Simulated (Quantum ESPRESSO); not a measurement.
# Core-hole calculation of the O K edge in HfPbO3 (Pm-3m), part 4 of 5

What does one-electron theory with a core hole give for the O K edge of HfPbO3 (Pm-3m)?

Quantum ESPRESSO 7.5; X-ray absorption near-edge structure, plane-wave PAW LDA, one-electron final states by a Lanczos continued fraction.

So far. Step 8 (Spectrum with FCH, O atom 3): The hole costs E(hole) − E(ground) = 522.00 eV, and the lowest empty level of the hole cell lies at 11.51 eV, which puts the zero at 533.51 eV. One term is added: -8.83 eV, since the hole is spin-paired here and a spin-polarised one costs that much less in the free atom (computed apart). The photon energy is then 524.68 eV.

### Step 12. The atom with a core hole

Level of this step: all-electron atom with a core hole and its PAW potential, LDA, scalar-relativistic (Quantum ESPRESSO).

The transition-state run needs a data set with half a core electron removed.

Input file O.lda-n-kjpaw-1shch.ld1.in:

```
&input
   title='O', zed=8., rel=1, iswitch=3, dft='PZ',
   config='1s1.5 2s2 2p4.5'
/
&inputp
   file_pseudopw='O.lda-n-kjpaw-1shch.UPF', author='',
   lpaw=.true.,
   pseudotype=3,
   lloc=-1,
   rcloc=1.1,
   which_augfun='PSQ',
   rmatch_augfun_nc=.true.,
   nlcc=.true.,
   new_core_ps=.true.,
   rcore=0.7,
   tm=.true.,
   zval=6.5,
   lgipaw_reconstruction=.true., use_paw_as_gipaw=.true.
/
4
2S  1  0  2.00  0.00  1.00  1.30  0.0
2S  1  0  0.00  1.00  1.00  1.30  0.0
2P  2  1  4.50  0.00  0.90  1.35  0.0
2P  2  1  0.00  0.05  0.90  1.35  0.0
```

Launch:

```console
$ ld1.x < O.lda-n-kjpaw-1shch.ld1.in > O.lda-n-kjpaw-1shch.ld1.out
```

The program printed:

```text
     [... banner and references ...]
PAW data will be used for GIPAW calculation
     --------------------------- All-electron run ----------------------------

     O
     scalar relativistic calculation

     atomic number is  8.00
     dft =PZ   lsd =0 sic =0 latt =0  beta=0.20 tr2=1.0E-14
     Exchange-correlation= PZ
                           (   1   1   0   0   0   0   0)
     mesh =1095 r(mesh) =  99.04343 a.u. xmin = -7.00 dx = 0.01250
     1 Ry =  13.60569312 eV, c = 137.03599908

     n l     nl                  e(Ry)          e(Ha)          e(eV)
[...]
2 1     2P   1( 4.50)       -0.76947       -0.76948        0.00001

     eps = 2.4E-17  iter =  4

     Etot =    -130.075694 Ry,     -65.037847 Ha,   -1769.769971 eV
     Etotps =   -44.927355 Ry,     -22.463677 Ha,    -611.267805 eV

     Ekin =      40.340910 Ry,      20.170455 Ha,     548.866042 eV
     Encl =    -105.243412 Ry,     -52.621706 Ha,   -1431.909565 eV
     Ehrt =      34.026261 Ry,      17.013130 Ha,     462.950861 eV
     Ecxc =     -14.051114 Ry,      -7.025557 Ha,    -191.175143 eV
     (Ecc =      -0.129215 Ry,      -0.064608 Ha,      -1.758062 eV)

     ---------------------- End of pseudopotential test ----------------------
```

It took 0.75 s on 1 MPI rank of Intel Xeon Platinum 8375C at 2.90GHz (Ice Lake), shared host; peak memory 0.13 GiB.

### Step 13. Supercell with HCH, O atom 3

The holes are 5.9 Å apart. Half a hole is Slater's transition state, a compromise that weakens the attraction.

Changed against the first core-hole run: core hole from full to half.

Input file scf.in:

```
&control
   calculation='scf', prefix='x', pseudo_dir='../pp', outdir='tmp', tprnfor=.true.
/
&system
   ibrav=0, nat=10, ntyp=4, nbnd=48
   ecutwfc=50, ecutrho=360
   occupations='fixed'
   tot_charge=0.5
/
&electrons
   conv_thr=1.0e-07, electron_maxstep=120
   mixing_beta=0.5
/
ATOMIC_SPECIES
Pb 1.0 Pb.lda-dn-kjpaw.UPF
Hf 1.0 Hf.lda-spn-kjpaw.UPF
O0 1.0 O.lda-n-kjpaw-1shch.UPF
O 1.0 O.lda-n-kjpaw.UPF
CELL_PARAMETERS angstrom
  4.15548100 0.00000000 4.15548100
  0.00000000 4.15548100 4.15548100
  -4.15548100 0.00000000 4.15548100
ATOMIC_POSITIONS crystal
Pb   0.00000000 0.00000000 0.00000000
Pb   0.50000000 0.00000000 0.50000000
Hf   0.25000000 0.50000000 0.75000000
Hf   0.75000000 0.50000000 0.25000000
O0   0.00000000 0.50000000 0.50000000
O    0.50000000 0.50000000 0.00000000
O    0.50000000 0.00000000 0.00000000
O    0.00000000 0.00000000 0.50000000
O    0.00000000 0.50000000 0.00000000
O    0.50000000 0.50000000 0.50000000
K_POINTS automatic
4 4 4 0 0 0
```

Launch:

```console
$ OMP_NUM_THREADS=1 mpirun --oversubscribe --bind-to none -np 4 pw.x -nk 4 -in scf.in > scf.out
```

The program printed:

```text
     [... banner and references ...]
[banner, memory and clock lines left out]
using ibrav=0 with symmetry is DISCOURAGED, use correct ibrav instead

     G-vector sticks info

     bravais-lattice index     =            0
     lattice parameter (alat)  =      11.1054  a.u.
     unit-cell volume          =     968.4796 (a.u.)^3
     number of atoms/cell      =           10
     number of atomic types    =            4
     number of electrons       =        88.00
     number of Kohn-Sham states=           48
     kinetic-energy cutoff     =      50.0000  Ry
     charge density cutoff     =     360.0000  Ry
     scf convergence threshold =      1.0E-07
     mixing beta               =       0.5000
     number of iterations used =            8  plain     mixing
     Exchange-correlation= SLA  PZ   NOGX NOGC
                           (   1   1   0   0   0   0   0)

     celldm(1)=  11.105425  celldm(2)=   0.000000  celldm(3)=   0.000000
     celldm(4)=   0.000000  celldm(5)=   0.000000  celldm(6)=   0.000000

     crystal axes: (cart. coord. in units of alat)
               a(1) = (   0.707107   0.000000   0.707107 )
               a(2) = (   0.000000   0.707107   0.707107 )
               a(3) = (  -0.707107   0.000000   0.707107 )

     reciprocal axes: (cart. coord. in units 2 pi/alat)
               b(1) = (  0.707107 -0.707107  0.707107 )
               b(2) = (  0.000000  1.414214 -0.000000 )
               b(3) = ( -0.707107 -0.707107  0.707107 )

     PseudoPot. #1 for Pb:     Pseudo is Projector augmented-wave + core cor, Zval = 14.0

     PseudoPot. #2 for Hf:     Pseudo is Projector augmented-wave + core cor, Zval = 12.0

     ../pp/O.lda-n-kjpaw-1shch.UPF
[...]
total energy              =   -3303.55199847 Ry
     estimated scf accuracy    <       0.00000016 Ry

     iteration # 19     ecut=    50.00 Ry     beta= 0.50
     Davidson diagonalization with overlap
     ethr =  1.86E-10,  avg # of iterations =  5.5

     End of self-consistent calculation

          k = 0.0000 0.0000 0.0000 (  5817 PWs)   bands (ev):

   -50.6843 -50.6823 -19.6376 -19.5331 -19.5331 -19.5001 -19.4141 -19.4141
    -8.6361  -7.1954  -6.7897  -6.5761  -6.5142  -6.5142  -6.2410  -6.2019
    -6.2019  -6.1924  -6.1664  -6.1541  -6.0199  -5.7127  -5.4754  -5.4754
     3.0441   3.3155   4.0944   4.3258   4.3258   4.8141   5.1269   5.4807
     6.2645   6.2645   6.4956   7.7134   7.7134   8.1108   8.2964   8.6800
     8.6800   9.0809   9.0809   9.3238  13.3238  13.3238  13.3962  14.6967

     [... bands of 12 further k-points ...]

     highest occupied, lowest unoccupied level (ev):     9.3459   11.5442

!    total energy              =   -3303.55199851 Ry
     total all-electron energy =   -144641.577689 Ry
     estimated scf accuracy    <          1.3E-09 Ry

     The total energy is the sum of the following terms:
     one-electron contribution =    -126.46848956 Ry
     hartree contribution      =     128.94810281 Ry
     xc contribution           =    -191.32225789 Ry
     ewald contribution        =    -514.05489478 Ry
     one-center paw contrib.   =   -2600.65445909 Ry

     convergence has been achieved in  19 iterations

     Forces acting on atoms (cartesian axes, Ry/au):

     atom    1 type  1   force =     0.00000000   -0.00000000    0.00000000
     atom    2 type  1   force =     0.00000000   -0.00000000    0.00000000
     atom    3 type  2   force =    -0.00000000    0.00000000    0.05344750
[...]
atom    9 type  4   force =     0.00000000   -0.00000000   -0.00000000
     atom   10 type  4   force =     0.00000000   -0.00000000    0.00000000

     Total force =     0.075586     Total SCF correction =     0.000059

     XML data file, charge density, pseudopotentials, collected wavefunctions
```

Wall time 45 s (4 MPI ranks); peak memory 0.25 GiB; 3 min of CPU time.

Energy with the hole: -1967948.919 eV, cores included.

### Step 14. Spectrum with HCH, O atom 3

Changed against the first core-hole run: core hole from full to half.

Input file xspectra.in:

```
&input_xspectra
   calculation='xanes_dipole', edge='K'
   prefix='x', outdir='tmp', xiabs=3, xe0=10.4451
   xonly_plot=.false., x_save_file='xanes.sav'
   xniter=3000, xcheck_conv=20, xerror=0.005
   xcoordcrys=.false., xepsilon(1)=1, xepsilon(2)=0, xepsilon(3)=0
/
&plot
   xnepoint=413, xemin=-10, xemax=45, terminator=.true., cut_occ_states=.true.
   xgamma=0.4
/
&pseudos
   filecore='../O.wfc'
/
&cut_occ
   cut_desmooth=0.1, cut_stepl=0.05, cut_stepu=0.05, cut_ierror=1e-5
/
6 6 6 0 0 0
```

Launch:

```console
$ OMP_NUM_THREADS=1 mpirun --oversubscribe --bind-to none -np 4 xspectra.x -nk 4 -in xspectra.in > xspectra.out
```

The program printed:

```text
     [... banner and references ...]
Reading input_file

     calculation: xanes_dipole

     xepsilon  [cartesian coordinates]:   1.000000   0.000000   0.000000

     xonly_plot: FALSE
        => complete calculation: Lanczos + spectrum plot

     filecore (core-wavefunction file): ../O.wfc

     main plot parameters:
        cut_occ_states: TRUE
        gamma_mode:  constant
        -> using xgamma [eV]:  0.40
        xemin [eV]: -10.00
        xemax [eV]:  45.00
        xnepoint:  413
        xe0 [eV]:  10.445100 (energy zero read in input file)

[...]
Results of STEP 1 successfully written in x_save_file
     x_save_file name:
     ->  xanes.sav
     x_save_file version:  2

     ... End STEP 1 ...

     ... Begin STEP 2 ...

     The spectrum is calculated using the following parameters:
        xe0 [eV]:   10.4451
        the occupied states are elimintate from the spectrum
        xemin [eV]: -10.00
        xemax [eV]:  45.00
        xnepoint:  413
        constant broadening parameter [eV]:    0.400
        Core level energy [eV]:  -543.1
         (from electron binding energy of neutral atoms in X-ray data booklet)

     Cross-section successfully written in xanes.dat

     ... End STEP 2 ...

                                END JOB XSpectra
```

The job ended after 3.5 min (4 MPI ranks; peak memory 0.19 GiB).

| E (eV) | first run | this run |
| --- | --- | --- |
| -2.0 | 0.06 | 0.05 |
| -1.0 | 0.10 | 0.09 |
| 0.0 | 0.24 | 0.19 |
| 1.0 | 1.09 | 0.76 |
| 2.0 | 1.55 | 1.79 |
| 3.0 | 0.98 | 1.34 |
| 4.0 | 0.89 | 1.06 |
| 5.0 | 0.66 | 0.78 |
| 6.0 | 0.43 | 0.32 |
| 7.0 | 0.94 | 0.51 |
| 8.0 | 1.40 | 0.86 |
| 9.0 | 2.60 | 1.49 |
| 10.0 | 1.66 | 2.29 |
| 11.0 | 1.15 | 1.57 |
| 12.0 | 0.87 | 1.02 |
| 13.0 | 0.62 | 0.67 |
| 14.0 | 0.60 | 0.60 |
| 15.0 | 0.77 | 0.67 |
| 16.0 | 1.34 | 1.21 |
| 17.0 | 1.17 | 1.27 |
| 18.0 | 0.76 | 0.84 |
| 19.0 | 0.55 | 0.61 |
| 20.0 | 0.35 | 0.36 |
| 21.0 | 0.31 | 0.31 |
| 22.0 | 0.39 | 0.37 |
| 23.0 | 0.35 | 0.31 |
| 24.0 | 0.52 | 0.47 |
| 25.0 | 0.60 | 0.52 |
| 26.0 | 0.66 | 0.56 |
| 27.0 | 0.60 | 0.48 |
| 28.0 | 0.78 | 0.62 |
| 29.0 | 0.99 | 0.80 |
| 30.0 | 1.21 | 0.89 |
| 31.0 | 1.47 | 1.38 |
| 32.0 | 1.23 | 1.24 |

Against the first run the r.m.s. difference is 28 %. A shift of +0.6 eV leaves 14 %. The highest intensity below 16 eV goes from 9.1 eV (2.70) to 9.7 eV (2.34).

### Step 15. Cell without a hole, the energy reference

The cell changes for the next run, so it gets a reference energy of its own.

Input file scf.in:

```
&control
   calculation='scf', prefix='x', pseudo_dir='../pp', outdir='tmp', tprnfor=.true.
/
&system
   ibrav=0, nat=5, ntyp=3, nbnd=26
   ecutwfc=50, ecutrho=360
   occupations='fixed'
/
&electrons
   conv_thr=5.0e-08, electron_maxstep=120
   mixing_beta=0.5
/
ATOMIC_SPECIES
Pb 1.0 Pb.lda-dn-kjpaw.UPF
Hf 1.0 Hf.lda-spn-kjpaw.UPF
O 1.0 O.lda-n-kjpaw.UPF
CELL_PARAMETERS angstrom
  4.15548100 0.00000000 0.00000000
  0.00000000 4.15548100 0.00000000
  0.00000000 0.00000000 4.15548100
ATOMIC_POSITIONS crystal
Pb   0.00000000 0.00000000 0.00000000
Hf   0.50000000 0.50000000 0.50000000
O    0.50000000 0.50000000 0.00000000
O    0.50000000 0.00000000 0.50000000
O    0.00000000 0.50000000 0.50000000
K_POINTS automatic
4 4 4 0 0 0
```

Launch:

```console
$ OMP_NUM_THREADS=1 mpirun --oversubscribe --bind-to none -np 4 pw.x -nk 4 -in scf.in > scf.out
```

The program printed:

```text
     [... banner and references ...]
[banner, memory and clock lines left out]
using ibrav=0 with symmetry is DISCOURAGED, use correct ibrav instead

     G-vector sticks info

     bravais-lattice index     =            0
     lattice parameter (alat)  =       7.8527  a.u.
     unit-cell volume          =     484.2398 (a.u.)^3
     number of atoms/cell      =            5
     number of atomic types    =            3
     number of electrons       =        44.00
[...]
Forces acting on atoms (cartesian axes, Ry/au):

     atom    1 type  1   force =     0.00000000    0.00000000    0.00000000
     atom    2 type  2   force =     0.00000000    0.00000000    0.00000000
     atom    3 type  3   force =     0.00000000    0.00000000    0.00000000
     atom    4 type  3   force =     0.00000000    0.00000000    0.00000000
     atom    5 type  3   force =     0.00000000    0.00000000    0.00000000

     Total force =     0.000000     Total SCF correction =     0.000000

     XML data file, charge density, pseudopotentials, collected wavefunctions
[key lines of the parts left out:]
!    total energy              =   -1649.21034055 Ry
convergence has been achieved in  14 iterations
```

Run time: 9.5 s. Hardware: 4 MPI ranks; peak memory 0.14 GiB; 37 s of CPU time.

### Step 16. Cell with FCH, O atom 3

A smaller cell brings the holes closer; here they are 4.2 Å apart.

Changed against the first core-hole run: supercell atoms from 10 to 5.

Changes to scf.in since step 15:

```diff
@@ -4,5 +4,6 @@
 &system
-   ibrav=0, nat=5, ntyp=3, nbnd=26
+   ibrav=0, nat=5, ntyp=4, nbnd=26
    ecutwfc=50, ecutrho=360
    occupations='fixed'
+   tot_charge=1
 /
@@ -15,2 +16,3 @@
 Hf 1.0 Hf.lda-spn-kjpaw.UPF
+O0 1.0 O.lda-n-kjpaw-1sch.UPF
 O 1.0 O.lda-n-kjpaw.UPF
@@ -23,3 +25,3 @@
 Hf   0.50000000 0.50000000 0.50000000
-O    0.50000000 0.50000000 0.00000000
+O0   0.50000000 0.50000000 0.00000000
 O    0.50000000 0.00000000 0.50000000
```

The program printed:

```text
     [... banner and references ...]
[banner, memory and clock lines left out]
using ibrav=0 with symmetry is DISCOURAGED, use correct ibrav instead

     G-vector sticks info

     bravais-lattice index     =            0
     lattice parameter (alat)  =       7.8527  a.u.
     unit-cell volume          =     484.2398 (a.u.)^3
     number of atoms/cell      =            5
     number of atomic types    =            4
     number of electrons       =        44.00
[...]
Forces acting on atoms (cartesian axes, Ry/au):

     atom    1 type  1   force =     0.00000000    0.00000000    0.00000000
     atom    2 type  2   force =     0.00000000    0.00000000    0.00000000
     atom    3 type  3   force =     0.00000000    0.00000000    0.00000000
     atom    4 type  4   force =     0.00000000    0.00000000    0.00000000
     atom    5 type  4   force =     0.00000000    0.00000000    0.00000000

     Total force =     0.000000     Total SCF correction =     0.000000

     XML data file, charge density, pseudopotentials, collected wavefunctions
[key lines of the parts left out:]
!    total energy              =   -1660.59274079 Ry
convergence has been achieved in  11 iterations
```

Wall time 9.7 s (4 MPI ranks); peak memory 0.14 GiB; 38 s of CPU time.

### Step 17. Spectrum with FCH, O atom 3

Changed against the first core-hole run: supercell atoms from 10 to 5.

Changes to xspectra.in since step 14:

```diff
@@ -2,3 +2,3 @@
    calculation='xanes_dipole', edge='K'
-   prefix='x', outdir='tmp', xiabs=3, xe0=10.4451
+   prefix='x', outdir='tmp', xiabs=3, xe0=10.5817
    xonly_plot=.false., x_save_file='xanes.sav'
```

Launch:

```console
$ OMP_NUM_THREADS=1 mpirun --oversubscribe --bind-to none -np 4 xspectra.x -nk 4 -in xspectra.in > xspectra.out
```

The program printed:

```text
     [... banner and references ...]
Reading input_file

     calculation: xanes_dipole

     xepsilon  [cartesian coordinates]:   1.000000   0.000000   0.000000

     xonly_plot: FALSE
        => complete calculation: Lanczos + spectrum plot

     filecore (core-wavefunction file): ../O.wfc

     main plot parameters:
        cut_occ_states: TRUE
        gamma_mode:  constant
        -> using xgamma [eV]:  0.40
        xemin [eV]: -10.00
        xemax [eV]:  45.00
        xnepoint:  413
        xe0 [eV]:  10.581700 (energy zero read in input file)

[...]
Results of STEP 1 successfully written in x_save_file
     x_save_file name:
     ->  xanes.sav
     x_save_file version:  2

     ... End STEP 1 ...

     ... Begin STEP 2 ...

     The spectrum is calculated using the following parameters:
        xe0 [eV]:   10.5817
        the occupied states are elimintate from the spectrum
        xemin [eV]: -10.00
        xemax [eV]:  45.00
        xnepoint:  413
        constant broadening parameter [eV]:    0.400
        Core level energy [eV]:  -543.1
         (from electron binding energy of neutral atoms in X-ray data booklet)

     Cross-section successfully written in xanes.dat

     ... End STEP 2 ...

                                END JOB XSpectra
```

Run time: 40 s. Hardware: 4 MPI ranks; peak memory 0.12 GiB; 2.7 min of CPU time.

These settings depart from the first run's and aren't meant as converged.

The scaled spectrum changes by 34 % r.m.s. Another feature, at 8.1 eV (2.27), becomes the highest below 16 eV; the one at 9.1 eV (2.70) is now at 9.3 eV (1.21).

| E (eV) | first run | this run |
| --- | --- | --- |
| -2.0 | 0.06 | 0.05 |
| -0.5 | 0.14 | 0.13 |
| 1.0 | 1.09 | 0.81 |
| 2.5 | 1.18 | 1.64 |
| 4.0 | 0.89 | 0.92 |
| 5.5 | 0.41 | 0.46 |
| 7.0 | 0.94 | 1.07 |
| 8.5 | 1.71 | 1.74 |
| 10.0 | 1.66 | 1.09 |
| 11.5 | 1.00 | 1.11 |
| 13.0 | 0.62 | 0.75 |
| 14.5 | 0.63 | 0.70 |
| 16.0 | 1.34 | 1.33 |
| 17.5 | 0.99 | 0.85 |
| 19.0 | 0.55 | 0.58 |
| 20.5 | 0.33 | 0.36 |
| 22.0 | 0.39 | 0.48 |
| 23.5 | 0.44 | 0.41 |
| 25.0 | 0.60 | 0.63 |
| 26.5 | 0.60 | 0.66 |
| 28.0 | 0.78 | 0.86 |
| 29.5 | 1.02 | 1.22 |
| 31.0 | 1.47 | 1.21 |

(Continued in part 5 of 5.)

[Banner, clock and machine lines of the logs are left out without a mark of their own.]

[Logs are printed without paths, hosts, clocks, repeated set-up lines and the standing remarks that a program may print on its own settings, such as how far it seeks lower states.]

[Hosts, paths, dates, database ids (printed as entryN), source tags and the programs' standing remarks are cut or masked in the printed files.]

[Lists of maxima count a maximum above −3 eV only where it reaches 4 % of the highest in the window and stands out from its surroundings by 2 % of it (1.5 % where it reaches 55 %); shoulders and weaker maxima are passed over, and of the rest the first, up to two pre-edge ones and the few strongest are named.]
